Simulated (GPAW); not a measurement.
**Cu3N (Pm-3m): changed settings of a GW run in GPAW**

A base run on Cu3N (Pm-3m), then changed inputs.

Program: GPAW 26.7.0. Level of theory: PBE and many-body steps on it, plane waves. Results are calculated unless marked as measured.

The database entry behind the starting cell differs from later determinations by our own check (0.1 to 0.3 % short, probably kX units), so it need not match the best structure at ambient conditions.

### 1. Set-up

Symmetry: Pm-3m, No. 221, cubic system. Conventional cell: a = 3.807 Å, b = 3.807 Å, c = 3.807 Å, α = 90.00°, β = 90.00°, γ = 90.00°. Nearest to Cu lie 2 N at 1.90 Å. Nearest to N lie 6 Cu at 1.90 Å. Farther neighbours and most contacts between anions are not listed.

Structure file:

```xyz
4
Lattice="3.8070 0.0000 0.0000 0.0000 3.8070 0.0000 0.0000 0.0000 3.8070" Properties=species:S:1:pos:R:3 pbc="T T T"
Cu    1.9035    0.0000    0.0000
Cu    0.0000    1.9035    0.0000
Cu    0.0000    0.0000    1.9035
N     0.0000    0.0000    0.0000
```

The cell and positions come from the Crystallography Open Database and are kept as given unless a step says otherwise.

### 2. Base

This step: GPAW 26.7.0; G0W0 on PBE, plane waves, PAW.

Now the one-shot GW correction: screening in the RPA, then the self-energy of the levels asked for.

The input, run.py:

```python
import json
import numpy as np
from gpaw.mpi import world
from gpaw.response.g0w0 import G0W0

gw = G0W0('full.gpw',
    filename='gw',
    kpts=[0, 7, 8, 9],
    bands=(17, 21),
    ecut=105,
    nbands=134,
    integrate_gamma='WS',
    ppa=True)
gw.calculate()
res = {mode: {k: v for k, v in r.items() if k != 'sigma_eskwn'}
       for mode, r in gw.all_results.items()}

if world.rank == 0:
    with open('result.json', 'w') as f:
        json.dump(res, f, default=lambda x: x.tolist())
```

Run with:

```
> mpirun -n 4 gpaw python run.py
```

Numbers of over 12 decimals in the logs are rounded to 6 here.

Log:

```text
Using integrator: PointIntegrator
FrequencyGridDescriptor(from 0.000+0.000j to 0.000+27.211j eV, 2 points)
Nonperiodic BCs:  [False False False]
Using integrator: PointIntegrator
FrequencyGridDescriptor(from 0.000+0.000j to 0.000+27.211j eV, 2 points)
Nonperiodic BCs:  [False False False]
  ___  _ _ _
 |   || | | |
 | | || | | |
 |__ ||_____|
 |___|

BZ k-points: Symmetries present (total): 48

  [... matrices ...]
64 k-points: 4 x 4 x 4 Monkhorst-Pack grid + [1/8,1/8,1/8]
10 k-points in the irreducible part of the Brillouin zone
       k-points in crystal coordinates                weights
   0:     0.00000000    0.00000000    0.00000000          1/64
   1:     0.25000000    0.00000000    0.00000000          6/64
   2:     0.25000000    0.25000000    0.00000000         12/64
   3:     0.25000000    0.25000000    0.25000000          8/64
   4:     0.50000000    0.00000000    0.00000000          3/64
   5:     0.50000000    0.25000000    0.00000000         12/64
   6:     0.50000000    0.25000000    0.25000000         12/64
   7:     0.50000000    0.50000000    0.00000000          3/64
   8:     0.50000000    0.50000000    0.25000000          6/64
   9:     0.50000000    0.50000000    0.50000000          1/64

Distributing spins, k-points and bands (1 x 4 x 4) over 4 processes
Number of blocks: 1

Quasi particle states:
k-points (IBZ indices): [0, 7, 8, 9]
Band range: (17, 21)
  [... matrices ...]
Computational parameters:
Plane wave cut-off: 105 eV
Number of bands: 134
Coulomb cutoff: None
Broadening: 0.1 eV

fxc modes: GW
Kernel: RPA
Using Godby-Needs plasmon-pole approximation:
  Fitting energy: i*E0, E0 = 1.000 Hartree
Summing all q:

Calculating screened Coulomb potential
No Coulomb truncation
FrequencyGridDescriptor(from 0.000+0.000j to 0.000+27.211j eV, 2 points)
Removing empty qpoint cache files...

Calculating chi0 body with:
    Ground state adapter containing:
    Number of spins: 1
    Number of kpoints: 64
    Number of irreducible kpoints: 10
    Number of completely occupied states: 19
    Number of partially occupied states: 19
    Occupied states memory: 4.0078125 M / cpu

    Linear response parametrization:
    q_c: [0.0, 0.0, 0.0]
    Number of frequency points: 2
    Planewave cutoff: 105.0
    Number of bands: 134
    Number of planewaves: 147
    Broadening (eta): 1e-06
    comm.size: 4
    kncomm.size: 4
    blockcomm.size: 1

    Memory estimate of potentially large arrays:
        chi0_wGG: 0.659454 M / cpu
Integrating chi0 body.

Symmetries of q_c:
    Direct symmetries (Uq -> q): 48
    Indirect symmetries (TUq -> q): 0
In total 48 allowed symmetries.

  [... matrices ...]
10 groups of equivalent kpoints. 84.375% reduction.

Integral kind: response function
Integrating chi0 head and wings.

Symmetries of q_c:
    Direct symmetries (Uq -> q): 48
    Indirect symmetries (TUq -> q): 0
In total 48 allowed symmetries.

  [... matrices ...]
10 groups of equivalent kpoints. 84.375% reduction.

Integral kind: response function wings

Calculating chi0 body with:
    Ground state adapter containing:
    Number of spins: 1
    Number of kpoints: 64
    Number of irreducible kpoints: 10
    Number of completely occupied states: 19
    Number of partially occupied states: 19
    Occupied states memory: 4.0078125 M / cpu

    Linear response parametrization:
[... the further q-points ...]

Results:
f:      Occupation numbers
eps:     KS-eigenvalues [eV]
vxc:     KS vxc [eV]
exx:     Exact exchange [eV]
sigma:   Self-energies [eV]
dsigma:  Self-energy derivatives
Z:       Renormalization factors
qp:      QP-energies [eV]

k-point 0 (0): (0.000, 0.000, 0.000)                GW
band       f     eps     vxc     exx   sigma  dsigma       Z      qp
                                                                   GW
  17   1.000   3.715 -39.080 -49.278   9.693  -0.454   0.688   3.367
  18   1.000   3.758 -38.735 -48.486   9.249  -0.455   0.687   3.413
  19   0.000   6.565 -32.581 -30.247  -1.464  -0.362   0.734   7.204
  20   0.000  10.857 -18.411 -13.397  -4.403  -0.289   0.776  11.331

k-point 1 (7): (0.500, 0.500, 0.000)                GW
band       f     eps     vxc     exx   sigma  dsigma       Z      qp
                                                                   GW
  17   1.000   4.475 -34.392 -41.986   7.208  -0.399   0.715   4.199
  18   1.000   4.860 -32.931 -40.023   6.919  -0.393   0.718   4.737
[...]
k-point 2 (8): (0.500, 0.500, 0.250)                GW
band       f     eps     vxc     exx   sigma  dsigma       Z      qp
                                                                   GW
[...]
k-point 3 (9): (0.500, 0.500, 0.500)                GW
band       f     eps     vxc     exx   sigma  dsigma       Z      qp
                                                                   GW
[...]
18   1.000   5.552 -33.250 -39.155   5.740  -0.376   0.727   5.431
  19   0.000   6.329 -10.370  -7.156  -3.376  -0.248   0.801   6.200
  20   0.000   6.329 -10.370  -7.156  -3.375  -0.248   0.801   6.200
```

The job ended after 54 s (4 MPI ranks of Intel Xeon Platinum 8559C (Emerald Rapids), shared host; peak memory 1.6 GiB; 3.6 min of CPU time).

This step gave:

| Property | Result |
| --- | --- |
| G0W0 gap on the mesh | 0.1313 eV |
| least direct G0W0 gap on the computed points | 0.6863 eV |
| Z at the valence top | 0.7267 |
| Z at the conduction bottom | 0.7832 |
| starting gap on the mesh | 0.1697 eV |
| k of the valence top | 0.5, 0.5, 0.5 |
| k of the conduction bottom | 0.5, 0.5, 0 |

The gap on the mesh goes from 0.17 eV to 0.13 eV, a correction of −0.04 eV.

### 3. Fit frequency of the plasmon pole

run.py, as its differences from that of step 2:

```diff
@@ -9,6 +9,7 @@
     bands=(17, 21),
-    ecut=105,
-    nbands=134,
+    ecut=140,
+    nbands=207,
     integrate_gamma='WS',
-    ppa=True)
+    ppa=True,
+    E0=10.0)
 gw.calculate()
```

Run with:

```
> mpirun -n 4 gpaw python run.py
```

Log:

```text
Using integrator: PointIntegrator
FrequencyGridDescriptor(from 0.000+0.000j to 0.000+10.000j eV, 2 points)
Nonperiodic BCs:  [False False False]
Using integrator: PointIntegrator
FrequencyGridDescriptor(from 0.000+0.000j to 0.000+10.000j eV, 2 points)
Nonperiodic BCs:  [False False False]
  ___  _ _ _
 |   || | | |
 | | || | | |
 |__ ||_____|
 |___|

BZ k-points: Symmetries present (total): 48

  [... matrices ...]
64 k-points: 4 x 4 x 4 Monkhorst-Pack grid + [1/8,1/8,1/8]
10 k-points in the irreducible part of the Brillouin zone
       k-points in crystal coordinates                weights
   0:     0.00000000    0.00000000    0.00000000          1/64
   1:     0.25000000    0.00000000    0.00000000          6/64
   2:     0.25000000    0.25000000    0.00000000         12/64
[...]
8:     0.50000000    0.50000000    0.25000000          6/64
   9:     0.50000000    0.50000000    0.50000000          1/64

Distributing spins, k-points and bands (1 x 4 x 4) over 4 processes
Number of blocks: 1

Quasi particle states:
k-points (IBZ indices): [0, 7, 8, 9]
Band range: (17, 21)
  [... matrices ...]
Computational parameters:
Plane wave cut-off: 140 eV
Number of bands: 207
Coulomb cutoff: None
Broadening: 0.1 eV

fxc modes: GW
Kernel: RPA
Using Godby-Needs plasmon-pole approximation:
  Fitting energy: i*E0, E0 = 0.367 Hartree
Summing all q:

Calculating screened Coulomb potential
No Coulomb truncation
FrequencyGridDescriptor(from 0.000+0.000j to 0.000+10.000j eV, 2 points)
Removing empty qpoint cache files...

Calculating chi0 body with:
    Ground state adapter containing:
    Number of spins: 1
    Number of kpoints: 64
    Number of irreducible kpoints: 10
    Number of completely occupied states: 19
    Number of partially occupied states: 19
[...]
10 groups of equivalent kpoints. 84.375% reduction.

Integral kind: response function
Integrating chi0 head and wings.

Symmetries of q_c:
    Direct symmetries (Uq -> q): 48
    Indirect symmetries (TUq -> q): 0
In total 48 allowed symmetries.

  [... matrices ...]
10 groups of equivalent kpoints. 84.375% reduction.

Integral kind: response function wings

Calculating chi0 body with:
    Ground state adapter containing:
    Number of spins: 1
    Number of kpoints: 64
    Number of irreducible kpoints: 10
    Number of completely occupied states: 19
    Number of partially occupied states: 19
    Occupied states memory: 4.0078125 M / cpu

    Linear response parametrization:
[... the further q-points ...]

Results:
f:      Occupation numbers
eps:     KS-eigenvalues [eV]
vxc:     KS vxc [eV]
exx:     Exact exchange [eV]
sigma:   Self-energies [eV]
dsigma:  Self-energy derivatives
Z:       Renormalization factors
qp:      QP-energies [eV]

k-point 0 (0): (0.000, 0.000, 0.000)                GW
band       f     eps     vxc     exx   sigma  dsigma       Z      qp
                                                                   GW
  17   1.000   3.715 -39.080 -49.278   9.982  -0.606   0.623   3.580
  18   1.000   3.758 -38.735 -48.486   9.498  -0.596   0.627   3.600
  19   0.000   6.565 -32.581 -30.247  -1.455  -0.460   0.685   7.168
[...]
k-point 1 (7): (0.500, 0.500, 0.000)                GW
band       f     eps     vxc     exx   sigma  dsigma       Z      qp
                                                                   GW
[...]
k-point 2 (8): (0.500, 0.500, 0.250)                GW
band       f     eps     vxc     exx   sigma  dsigma       Z      qp
                                                                   GW
[...]
k-point 3 (9): (0.500, 0.500, 0.500)                GW
band       f     eps     vxc     exx   sigma  dsigma       Z      qp
                                                                   GW
[...]
19   0.000   6.329 -10.370  -7.156  -3.186  -0.299   0.770   6.351
  20   0.000   6.329 -10.370  -7.156  -3.186  -0.299   0.770   6.351
```

The job ended after 2 min (4 MPI ranks; peak memory 1.6 GiB).

This step gave:

- G0W0 gap on the mesh: 0.2090 eV
- least direct G0W0 gap on the computed points: 0.7602 eV
- Z at the valence top: 0.6763
- Z at the conduction bottom: 0.7463
- starting gap on the mesh: 0.1697 eV
- k of the valence top: 0.5, 0.5, 0.5
- k of the conduction bottom: 0.5, 0.5, 0

Against G0W0 in GPAW (4×4×4 mesh, 134 bands, screening to 105 eV, Godby-Needs plasmon pole), the gap moves by +0.078 eV.

### 4. No empty band in the sums

run.py, as its differences from that of step 3:

```diff
@@ -10,6 +10,5 @@
     ecut=140,
-    nbands=207,
+    nbands=19,
     integrate_gamma='WS',
-    ppa=True,
-    E0=10.0)
+    ppa=True)
 gw.calculate()
```

Run with:

```
> mpirun -n 4 gpaw python run.py
```

Log:

```text
Using integrator: PointIntegrator
FrequencyGridDescriptor(from 0.000+0.000j to 0.000+27.211j eV, 2 points)
Nonperiodic BCs:  [False False False]
Using integrator: PointIntegrator
FrequencyGridDescriptor(from 0.000+0.000j to 0.000+27.211j eV, 2 points)
Nonperiodic BCs:  [False False False]
  ___  _ _ _
 |   || | | |
 | | || | | |
 |__ ||_____|
 |___|

BZ k-points: Symmetries present (total): 48

  [... matrices ...]
64 k-points: 4 x 4 x 4 Monkhorst-Pack grid + [1/8,1/8,1/8]
10 k-points in the irreducible part of the Brillouin zone
       k-points in crystal coordinates                weights
   0:     0.00000000    0.00000000    0.00000000          1/64
   1:     0.25000000    0.00000000    0.00000000          6/64
   2:     0.25000000    0.25000000    0.00000000         12/64
[...]
8:     0.50000000    0.50000000    0.25000000          6/64
   9:     0.50000000    0.50000000    0.50000000          1/64

Distributing spins, k-points and bands (1 x 4 x 4) over 4 processes
Number of blocks: 1

Quasi particle states:
k-points (IBZ indices): [0, 7, 8, 9]
Band range: (17, 21)
  [... matrices ...]
Computational parameters:
Plane wave cut-off: 140 eV
Number of bands: 19
Coulomb cutoff: None
Broadening: 0.1 eV

fxc modes: GW
Kernel: RPA
Using Godby-Needs plasmon-pole approximation:
  Fitting energy: i*E0, E0 = 1.000 Hartree
Summing all q:

Calculating screened Coulomb potential
No Coulomb truncation
FrequencyGridDescriptor(from 0.000+0.000j to 0.000+27.211j eV, 2 points)
Removing empty qpoint cache files...

Calculating chi0 body with:
    Ground state adapter containing:
    Number of spins: 1
    Number of kpoints: 64
    Number of irreducible kpoints: 10
    Number of completely occupied states: 19
    Number of partially occupied states: 19
[...]
10 groups of equivalent kpoints. 84.375% reduction.

Integral kind: response function
Integrating chi0 head and wings.

Symmetries of q_c:
    Direct symmetries (Uq -> q): 48
    Indirect symmetries (TUq -> q): 0
In total 48 allowed symmetries.

  [... matrices ...]
10 groups of equivalent kpoints. 84.375% reduction.

Integral kind: response function wings

Calculating chi0 body with:
    Ground state adapter containing:
    Number of spins: 1
    Number of kpoints: 64
    Number of irreducible kpoints: 10
    Number of completely occupied states: 19
    Number of partially occupied states: 19
    Occupied states memory: 4.0078125 M / cpu

    Linear response parametrization:
[... the further q-points ...]

Results:
f:      Occupation numbers
eps:     KS-eigenvalues [eV]
vxc:     KS vxc [eV]
exx:     Exact exchange [eV]
sigma:   Self-energies [eV]
dsigma:  Self-energy derivatives
Z:       Renormalization factors
qp:      QP-energies [eV]

k-point 0 (0): (0.000, 0.000, 0.000)                GW
band       f     eps     vxc     exx   sigma  dsigma       Z      qp
                                                                   GW
  17   1.000   3.715 -39.080 -49.278     nan     nan     nan     nan
  18   1.000   3.758 -38.735 -48.486     nan     nan     nan     nan
  19   0.000   6.565 -32.581 -30.247     nan     nan     nan     nan
[...]
k-point 1 (7): (0.500, 0.500, 0.000)                GW
band       f     eps     vxc     exx   sigma  dsigma       Z      qp
                                                                   GW
[...]
k-point 2 (8): (0.500, 0.500, 0.250)                GW
band       f     eps     vxc     exx   sigma  dsigma       Z      qp
                                                                   GW
[...]
k-point 3 (9): (0.500, 0.500, 0.500)                GW
band       f     eps     vxc     exx   sigma  dsigma       Z      qp
                                                                   GW
[...]
19   0.000   6.329 -10.370  -7.156     nan     nan     nan     nan
  20   0.000   6.329 -10.370  -7.156     nan     nan     nan     nan
```

The job ended after 18 s (4 MPI ranks; peak memory 1.6 GiB; 71 s of CPU time).

The run ended normally, though the input holds a fault or crude settings.

The fault put into this input: no empty band in the sums.

### 5. The runs together

Times are wall times on 4 MPI ranks of Intel Xeon Platinum 8559C (Emerald Rapids), shared host, good to a factor of about two.

```csv
run,mesh,bands,screening cutoff (eV),DFT gap (eV),gap on the mesh (eV),direct (eV),time
base,4×4×4,134,105,0.170,0.131,0.686,54 s
fit frequency of the plasmon pole,4×4×4,207,140,0.170,0.209,0.760,2 min
```

### 6. Summary of results

* base: 0.131 eV
* fit frequency of the plasmon pole: 0.209 eV
* known limits: not at the basis limit; d shell near the gap, gap tends to lie low; coarse k mesh

**Reading.** Fit frequency of the plasmon pole: +0.078 eV against base (keys changed: ecut_chi, nbands and E0; the shift is their joint effect). Bands and cutoff are finite, so the gap is not at the basis limit. The miss can reach some tenths of an eV and take either sign; the mesh is an error of its own. These stock PAW sets were not made for GW. The 4×4×4 mesh is coarse for this cell, which bears on the long-range parts of exchange and screening. A d shell, filled or nearly so, lies near the gap. One-shot GW converges very slowly in bands there, not always from below, and on a semilocal start the gap tends to come out low; starts rich in exact exchange can overshoot instead.

[Paths, hosts, dates, memory and timing lines, banners, echoed tables and standing remarks are left out of the program output.]

[Logs are printed without paths, hosts, clocks, repeated set-up lines and the standing remarks that a program may print on its own settings, such as how far it seeks lower states.]

[Runs of the session that timed out or met a known fault of the program may be left out.]

[Hosts, paths, dates, database ids (printed as entryN), source tags and the programs' standing remarks are cut or masked in the printed files.]
